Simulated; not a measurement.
# H_i (bond centre, by F) in LiF (Fm-3m), charge +1, part 2 of 2

One charge state (+1) of a hydrogen interstitial in LiF (Fm-3m), run in a cell of 54 host atoms with 1 H put in.

Plane-wave PAW DFT, PBEsol and HSE06; relaxation and single points of a defect supercell at fixed charge in a uniform background.

So far. Step 2 (Relaxation, PBEsol): Among the atoms that came to bonding distance: F30–H55 1.15 Å (from 2.24).

### Step 3. Relaxing the atoms, HSE06

Level of this step: plane-wave PAW DFT, HSE06; relaxation of all atoms of a supercell at fixed charge in a uniform background; PAW set soft_1.

A change of functional changes the forces, most of all where a carrier localises, so the structure is relaxed again under HSE06.

The sampling is now the zone centre alone.

qp1.hrelax/input.yaml reads:

```yaml
crystal:
  checkpoint: "../qp1.relax.run"
  host: checkpoint
total_charge: 1
basis:
  ecutwfc: 420
  xc_grid: 2
hamiltonian:
  xc: hse06
  pseudopotentials: { kind: paw, paw: { folder: soft_1 } }
kpoints:
  mp_grid: { grid: [1, 1, 1] }
scf:
  occupations: { method: fixed }
  max_iter: 100
output:
  forces: true
  charged_corrections:
    epsilon: 2.09
    static_epsilon: 9.46
    defect_position: [0.416667, 0.583333, 0.583333]
relax:
  f_tol: 0.03
  max_steps: 40
  escape_saddle: false
checkpoint:
  read: "../qp1.relax.run"
  write: "../qp1.hrelax.run"
  compress: false
  write_wavefunctions: true
  write_every: 100000
```

On the command line:

```sh
$ dft run input.yaml --threads 4 --pin off --max-ram 14131MiB --backend cpu --events-out ev --progress --plain --runs-dir out
```

Numbers of over 12 decimals in the logs are rounded to 6 here.

The log of the run:

```text
[...]
Warning: checkpoint.read: hamiltonian.xc differs: saved pbesol, current hse06; the SCF iterates under this deck's functional from the saved state
crystal.checkpoint: the structure is that of <dir>, a `relax` run, at its step 11: its result, under pbesol at a charge of 1 e; 55 atoms read, 0 with a starting moment; this deck's functional is hse06; crystal.structure_sha256 for this input is
exact exchange: scf.exx.singularity resolves to wigner_seitz, which cuts the screened interaction at the faces of the exchange supercell's Wigner-Seitz cell, so that each pair interacts once, at the shortest of its separations (the periodic images that this [...]
[...]
davidson cushion auto → on  (no smearing: the cushion is to keep the highest requested band from converging to the state above it; pin scf.eigensolver.cushion to override)
Crystal: 55 atoms, lattice volume = 434.138 Å³
Basis set: ecut = 420 eV, 8441 PW (Γ), exchange–correlation on 120×120×120 points (8 copies of the dense FFT grid, shifted against one another)
Bands: 190, of which v1, the nominal top of the filled ones, is band 135 counted from 1 (134 counted from 0)
Symmetry: 1 space group operations
[...]
k-points: 1
[...]
iter 1 solved again at ethr=2.21e-4 eV; its pass at ethr=1.00e-1 eV (dr2=5.97e-1 eV) is discarded
[...]
SCF iter   7: F=-27455.332861 eV  HF=-27455.332861 eV  |F-HF|=1.90e-8  |Δ(HF+E_count)|=   2.62e-7  Δρ=6.06e-6  dr2=9.08e-8  ethr=2.08e-10  ⟨swp⟩=5.0  Hψ=584  notcnv=0
SCF 1 converged in 7 iterations: F = -27455.332861 eV  dr2 = 9.08e-8
[...]
Exchange kernel: α = 0.2500, screened, ω = 0.2079 Å⁻¹, Wigner–Seitz truncation, v(0) = 756.1773 eV·Å³, q-mesh 1×1×1, nearest image of the exchange supercell L = 8.50 Å, pair-density grid 36×36×36, without the augmentation charges, whose exchange is taken in [...]
Frozen-core exchange: fock
[...]
SCF iter   7: F=-27454.027284 eV  HF=-27454.027316 eV  |F-HF|=3.17e-5  |Δ(HF+E_count)|=   7.27e-5  Δρ=2.21e-5  dr2=5.25e-6  ethr=5.09e-9  ⟨swp⟩=4.0  Hψ=671  notcnv=0
SCF 2 stopped early in 7 iterations: F = -27454.027284 eV  dr2 = 5.25e-6
  Residual-converged pass: ⟨swp⟩=2.0  Hψ=363  notcnv=0  max |occ|·‖R‖ = 6.0e-6 eV (tolerance 6.7e-6 eV)  dr2=5.25e-6  dr2_onsite=8.60e-8  max |Δocc| = 0.0e0
hybrid outer 1: dexx = +6.315e-2 eV, tail = 1.18e-4 eV
SCF iter   1: F=—  HF=-27454.029027 eV  |F-HF|=—  |Δ(HF+E_count)|=         —  Δρ=5.05e-5  dr2=7.98e-6  ethr=2.18e-7  ⟨swp⟩=3.0  Hψ=498  notcnv=0
[...]
SCF iter   4: F=-27454.029027 eV  HF=-27454.029027 eV  |F-HF|=4.77e-10  |Δ(HF+E_count)|=   1.89e-8  Δρ=6.55e-7  dr2=1.19e-9  ethr=3.70e-11  ⟨swp⟩=3.0  Hψ=544  notcnv=0
SCF 3 converged in 4 iterations: F = -27454.029027 eV  dr2 = 1.19e-9
[...]
hybrid outer 2: dexx = +1.236e-6 eV, tail = 3.19e-8 eV, Δε = 5.92e-4 eV (about 1.01e-5 eV left of the loop's levels), ΔF = 1.43e-3 eV/Å (tail 1.88e-4)
relax step   1: F+E_penalty+E_count = -27454.02902704 eV  Δ(F+E_penalty+E_count) = +0.000e0 eV  max|allowed force component| = 2.996e-1 eV/Å  Δτ_max = 0.0000 Å  (18 SCF iters, accepted)
[...]
relax step   2: F+E_penalty+E_count = -27454.03442401 eV  Δ(F+E_penalty+E_count) = -5.397e-3 eV  max|allowed force component| = 1.391e-1 eV/Å  Δτ_max = 0.0086 Å  (8 SCF iters, dr2 threshold 5.61e-6 eV, accepted)
relax step   3: F+E_penalty+E_count = -27454.03642846 eV  Δ(F+E_penalty+E_count) = -2.004e-3 eV  max|allowed force component| = 1.712e-2 eV/Å  Δτ_max = 0.0085 Å  (10 SCF iters, dr2 threshold 1.21e-6 eV, accepted)
[...]
relax step   4: F+E_penalty+E_count = -27454.03642846 eV  Δ(F+E_penalty+E_count) = -1.455e-9 eV  max|allowed force component| = 1.676e-2 eV/Å  Δτ_max = 0.0000 Å  (4 SCF iters, accepted)
hybrid SCF converged: 2 outer / 4 inner (+0 warm-up), last move |dexx| = 2.50e-11 eV, tail = 2.95e-10 eV
Stability not checked: this state was not tested for a lower state beside it, because the functional holds exact exchange (a hybrid, or Hartree-Fock), whose exchange loop this test does not read (fock_operator; see scf.lower_state_search)
Free energy (F): -27454.036428 eV
[...]
Internal energy: -27454.036428 eV  (E = F + TS)
E sigma→0 (E₀):  -27454.036428 eV
Fermi energy:    -0.550317 eV
[...]
--- Forces (eV/Å), atoms counted from 1 ---
  atom   1  Li    -0.00268435    -0.00279256    -0.00000923
  atom   2  F      0.00113661     0.00119500     0.00016962
  [... 9 atoms left out ...]
  atom  12  F      0.00302916    -0.00191061    -0.01337803
  [... 3 atoms left out ...]
  atom  16  F      0.00181427     0.00141035    -0.00035920
  [... 11 atoms left out ...]
  atom  28  F     -0.01419875    -0.01453158    -0.00234655
  atom  29  Li    -0.00168008    -0.00162620    -0.00125130
  atom  30  F      0.01676042     0.01671192     0.00137298
  [... 2 atoms left out ...]
  atom  33  Li    -0.00022901    -0.00962961     0.00037278
  atom  34  F      0.00200787    -0.00246353     0.01346660
  atom  35  Li    -0.00650319     0.00377684    -0.00042296
  [... 15 atoms left out ...]
  atom  51  Li    -0.00237783    -0.00246920     0.00465579
  [... 3 atoms left out ...]
  atom  55  H      0.00113731     0.00126373     0.00067245
  max |Σ_I F_I| component: 1.24e-5 eV/Å
--- Charged-cell corrections in eV (Makov–Payne, q = +1.000 e, ε = 9.460) ---
[...]
E_corr1          = +0.290309  (monopole, q²α_M/2εL)
[...]
--- Band table (eV) ---
[...]
guard bands above this table: 18 of the run's 190 bands. The solve was not asked for them (output.publish_guard_bands: true or output.eigenvalues: true publishes all)
--- Relaxed structure (4 steps of the walk, 4 accepted, 0 SCFs on fresh bases) ---
  F+E_penalty+E_count = -27454.03642846 eV   max|allowed force component| = 1.676e-2 eV/Å
  atoms:
    - { symbol: Li, position: [-0.001204, 0.001257, -0.000193] }
    - { symbol: F, position: [0.166763, 0.169227, 0.162152] }
    [... 9 atoms left out ...]
    - { symbol: F, position: [0.162693, 0.506303, 0.830155] }
    [... 3 atoms left out ...]
    - { symbol: F, position: [0.160862, 0.839239, 0.494753] }
    [... 11 atoms left out ...]
    - { symbol: F, position: [0.498865, 0.501305, 0.530875] }
    - { symbol: Li, position: [0.325727, 0.328193, 0.671703] }
    - { symbol: F, position: [0.498746, 0.501213, 0.797265] }
    [... 2 atoms left out ...]
    - { symbol: Li, position: [0.322134, 0.677903, 0.324147] }
    - { symbol: F, position: [0.493748, 0.837381, 0.499153] }
    - { symbol: Li, position: [0.286744, 0.713380, 0.664916] }
    [... 15 atoms left out ...]
    - { symbol: Li, position: [0.671781, 0.674234, 0.325726] }
    [... 3 atoms left out ...]
    - { symbol: H, position: [0.498777, 0.501239, 0.663970] }
```

Elapsed: 70 s, on 4 threads of Arm Neoverse V2, shared host; peak memory 0.95 GiB.

Step by step:

```tsv
step	energy less that of the first step (eV)	largest force component (eV/Å)
1	0.0000	0.2996
2	-0.0054	0.1391
3	-0.0074	0.0171
4	-0.0074	0.0168
```

The atoms that moved most (Å):

```tsv
atom	dx	dy	dz	length
F28	0.012	0.012	-0.002	0.017
F30	-0.010	-0.010	0.001	0.014
F12	0.003	-0.002	-0.005	0.006
F24	-0.002	0.003	-0.005	0.006
F34	0.002	-0.002	0.005	0.006
F46	-0.003	0.002	0.005	0.006
```

The largest force component ends at 0.0168 eV/Å, within the tolerance of 0.03 eV/Å. The energy fell by 0.01 eV.

Neighbours of H55 at the end:

```tsv
atom	distance (Å)
F28	1.131
F30	1.133
Li47	1.803
Li35	1.803
F12	2.462
F24	2.462
F34	2.462
F46	2.462
Li51	2.509
Li29	2.510
Li25	2.514
Li53	2.516
```

### Step 4. Single point

This run also reports how far each state near the gap is spread.

qp1.hyb/input.yaml reads:

```yaml
crystal:
  checkpoint: "../qp1.hrelax.run"
  host: checkpoint
total_charge: 1
basis:
  ecutwfc: 420
  xc_grid: 2
hamiltonian:
  xc: hse06
  pseudopotentials: { kind: paw, paw: { folder: soft_1 } }
kpoints:
  mp_grid: { grid: [1, 1, 1] }
scf:
  occupations: { method: fixed }
  max_iter: 100
output:
  forces: true
  charged_corrections:
    epsilon: 2.09
    static_epsilon: 9.46
    defect_position: [0.416667, 0.583333, 0.583333]
  eigenvalues: true
  eigenstates: { localisation: true }
  populations: true
checkpoint:
  read: "../qp1.hrelax.run"
  write: "../qp1.hyb.run"
  compress: false
  write_wavefunctions: false
  write_every: 100000
```

The log of the run:

```text
[...]
Warning: at least one further symmetry operation maps every atom of the structure, as the run holds it, onto an atom to within 3.04e-5 (fractional), and is not used: no operation is sought that the atoms, as the run holds them, miss by more than 2.00e-5, [...]
[...]
Crystal: 55 atoms, lattice volume = 434.138 Å³
Basis set: ecut = 420 eV, 8441 PW (Γ), exchange–correlation on 120×120×120 points (8 copies of the dense FFT grid, shifted against one another)
Bands: 190, of which v1, the nominal top of the filled ones, is band 135 counted from 1 (134 counted from 0)
Symmetry: 1 space group operations
[...]
k-points: 1
[...]
Stability of the state it starts from, as read at its close in the unpolarized treatment: not read, because the functional holds exact exchange (a hybrid, or Hartree-Fock), whose exchange loop this test does not read (fock_operator)
[...]
Frozen-core exchange: fock
[...]
[... 15 atoms left out ...]
  atom  51  Li    -0.00237791    -0.00246928     0.00465651
  [... 3 atoms left out ...]
  atom  55  H      0.00113627     0.00126268     0.00067244
  max |Σ_I F_I| component: 1.56e-5 eV/Å
--- Charged-cell corrections in eV (Makov–Payne, q = +1.000 e, ε = 2.090 of the electrons, 9.460 with the ions) ---
[...]
E_corr1          = +1.314032  (monopole, q²α_M/2εL)
  F Makov-Payne    = n/a  (the rows are of the electrons' constant alone; dft place-levels tells what screens the charge)
[...]
--- Band table (eV) ---
[...]
--- Löwdin populations: 55 sites ---
  site symbol       q [e]
     0     Li      2.2045
     1      F      7.7411
  [... 9 atoms left out ...]
    11      F      7.7392
  [... 3 atoms left out ...]
    15      F      7.7413
  [... 11 atoms left out ...]
    27      F      7.5523
    28     Li      2.2049
    29      F      7.5532
  [... 2 atoms left out ...]
    32     Li      2.2005
    33      F      7.7392
    34     Li      2.1929
  [... 15 atoms left out ...]
    50     Li      2.2049
  [... 3 atoms left out ...]
    54      H      0.5892
  spilling = 0.004797 (of n_electrons = 270.000000)
[key lines of the parts left out:]
Free energy (F): -27454.036428 eV
Fermi energy:    -0.550317 eV
```

Elapsed: 17 s, on 4 threads; peak memory 0.96 GiB; 60 s of CPU time.

The column dr2 measures how far the density is from self-consistency, as an energy; F and HF (Harris–Foulkes) agree once it is small.

From eigenstates.tsv, first k-point; energies on the run's zero. The participation number counts the atoms that a state is spread over, of 55; bands count from 0.

```tsv
spin	band	energy (eV)	occupation	participation	largest share on	share
both	129	-0.653	2.00	13.6	F24	0.08
both	130	-0.649	2.00	14.0	F54	0.10
both	131	-0.638	2.00	12.3	F54	0.15
both	132	-0.573	2.00	25.5	F52	0.05
both	133	-0.561	2.00	26.1	F14	0.05
both	134	-0.550	2.00	26.0	F54	0.05
both	135	10.682	0.00	38.2	F30	0.06
both	136	12.085	0.00	42.6	H55	0.05
both	137	12.402	0.00	37.9	F28	0.06
both	138	12.609	0.00	41.3	F54	0.05
both	139	12.666	0.00	41.3	F12	0.03
```

Under HSE06 at the zone centre alone, the highest filled state is spread over 26 of 55 atoms, and the lowest empty one, 11.23 eV above it, is spread over 38 of 55 atoms.

Löwdin populations of the atoms near the centre, and their excess over far atoms of the same element, which can also hold differences between inequivalent host sites (the log counts sites from 0):

```tsv
atom	distance from the centre (Å)	electrons	excess
F28	0.83	7.552	-0.188
H55	0.98	0.589	-
Li35	1.30	2.193	-0.012
F30	1.95	7.553	-0.187
F12	2.24	7.739	-0.001
F34	2.24	7.739	-0.001
F16	2.30	7.741	0.001
Li51	2.31	2.205	0.000
```

### Step 5. Single point

The energy is taken again at one point at (¼, ¼, ¼), on the same structure.

The sampling is now one point at (¼, ¼, ¼).

qp1.hybq/input.yaml, as its differences from qp1.hyb/input.yaml of step 4:

```diff
@@ -11,3 +11,3 @@
 kpoints:
-  mp_grid: { grid: [1, 1, 1] }
+  mp_grid: { grid: [1, 1, 1], shift: [0.25, 0.25, 0.25] }
 scf:
@@ -22,7 +22,5 @@
   eigenvalues: true
-  eigenstates: { localisation: true }
-  populations: true
 checkpoint:
   read: "../qp1.hrelax.run"
-  write: "../qp1.hyb.run"
+  write: "../qp1.hybq.run"
   compress: false
```

The log of the run:

```text
[...]
Warning: kpoints.mp_grid.shift: disabling space-group detection — at a shift other than 0 and half a step a hybrid functional's run that is held to the crystal's symmetry can end above its lowest state, and by default nothing tells of it, so the full k-mesh [...]
[...]
Crystal: 55 atoms, lattice volume = 434.138 Å³
Basis set: ecut = 420 eV, 8441 PW (Γ), exchange–correlation on 120×120×120 points (8 copies of the dense FFT grid, shifted against one another)
Bands: 190, of which v1, the nominal top of the filled ones, is band 135 counted from 1 (134 counted from 0)
Symmetry: 1 space group operations
k-points: 1
[...]
SCF iter   4: F=-27455.600785 eV  HF=-27455.601236 eV  |F-HF|=4.51e-4  |Δ(HF+E_count)|=   1.35e-3  Δρ=7.47e-4  dr2=1.25e-3  ethr=3.09e-6  ⟨swp⟩=3.0  Hψ=422  notcnv=0
SCF 1 stopped early in 4 iterations: F = -27455.600785 eV  dr2 = 1.25e-3
[...]
Frozen-core exchange: fock
[...]
E sigma→0 (E₀):  -27454.269317 eV
Fermi energy:    -0.576070 eV
[...]
--- Forces (eV/Å), atoms counted from 1 ---
  atom   1  Li    -0.00299509    -0.00310723    -0.00001584
  atom   2  F      0.00140689     0.00146724    -0.00109815
  [... 9 atoms left out ...]
  atom  12  F      0.00054832    -0.00092485    -0.01243525
  [... 3 atoms left out ...]
  atom  16  F      0.00298472    -0.00045525    -0.00015683
  [... 11 atoms left out ...]
  atom  28  F     -0.03493536    -0.03527199     0.00354178
  atom  29  Li    -0.00264034    -0.00258539    -0.00011299
  atom  30  F      0.03757082     0.03751807    -0.00471185
  [... 2 atoms left out ...]
  atom  33  Li    -0.00024397    -0.00652288    -0.00062672
  atom  34  F      0.00099143    -0.00002891     0.01253664
  atom  35  Li    -0.01022236     0.00751027    -0.00039375
  [... 15 atoms left out ...]
  atom  51  Li    -0.00166333    -0.00175799     0.00205250
  [... 3 atoms left out ...]
  atom  55  H      0.00123551     0.00136156     0.00069990
  max |Σ_I F_I| component: 2.33e-5 eV/Å
[...]
E_corr1          = +1.314032  (monopole, q²α_M/2εL)
[...]
--- Band table (eV) ---
[...]
[key lines of the parts left out:]
Free energy (F): -27454.269317 eV
```

Run time: 56 s. Hardware: 4 threads; peak memory 1.1 GiB; 3.2 min of CPU time.

Under HSE06 at one point at (¼, ¼, ¼) the largest force component on this structure is 0.04 eV/Å. Filled and empty levels lie 11.48 eV apart.

From the caveats of place-levels on the HSE06 run of this state at one point at (¼, ¼, ¼), each cut to its opening words:

- charge +1: how wide its charge is, is not read beside other atoms or cores, and a band state would take no correction
- charge +1: its alignment with the host at atomic sites is doubtful: the cell is too small to show whether the defect's potential has decayed: take a larger one
- charge +1: the far atoms show a dipole or second moment of the defect's charge, for which the correction takes or leaves out 0.195 eV: further moments aren't read, and [...]

### Step 6. Results

```json
{
  "charge": "+1",
  "total moment": "none, the run has no spin polarisation",
  "energy gained in the first finished relaxation of this state as set up": "4.13 eV, from the start as set up",
  "largest displacement from the places given at the start (HSE06)": "0.99 Å, counted against the far atoms",
  "neighbours of H55 (HSE06)": "F 1.13, F 1.13, Li 1.80, Li 1.80, F 2.46, F 2.46, F 2.46, F 2.46, Li 2.51, Li 2.51, Li 2.51, Li 2.52 Å",
  "correction by place-levels, image charge and alignment (HSE06)": "0.35 eV",
  "highest filled state at the first k-point": "spread over 26 of 55 atoms",
  "lowest empty state at the first k-point": "11.23 eV above it, spread over 38 of 55 atoms"
}
```

At charge +1 the cell relaxes by 4.13 eV from its start (a figure that depends in part on that start) in its first finished relaxation; after the last one (HSE06) atoms stand up to 0.99 Å from the places given at the start; at the first k-point the highest filled state is spread over 26 of 55 atoms and the lowest empty one lies 11.23 eV above it. place-levels (HSE06) holds charge +1 at 0 μB, and puts (+1/0) at 7.54 eV (no change of the lowest state) above the valence top, with a gap of 11.55 eV. The energy fell by 4.133 eV from the randomly displaced start; against the sites as typed, H55 ends farthest off, by 0.98 Å, once the mean shift is taken out. H55 ends 0.98 Å from where it was put, so the defect's name tells the start alone. Under HSE06, first to last step the energy falls by 0.007 eV; the largest move, 0.017 Å, is that of F28. What this leaves open: one k-point off the zone centre stands for the whole zone; the images are only 8.5 Å apart.

[Logs are printed without paths, hosts, clocks, repeated set-up lines and the standing remarks that a program may print on its own settings, such as how far it seeks lower states.]

[Hosts, paths, dates, database ids (printed as entryN), source tags and the programs' standing remarks are cut or masked in the printed files.]

[A defect's name tells the site on which it was built; relaxed atoms can leave that site.]

[For some hosts the program warned that the k-mesh of the response run may be too coarse for force constants and the static dielectric constant; such warnings are not shown here.]
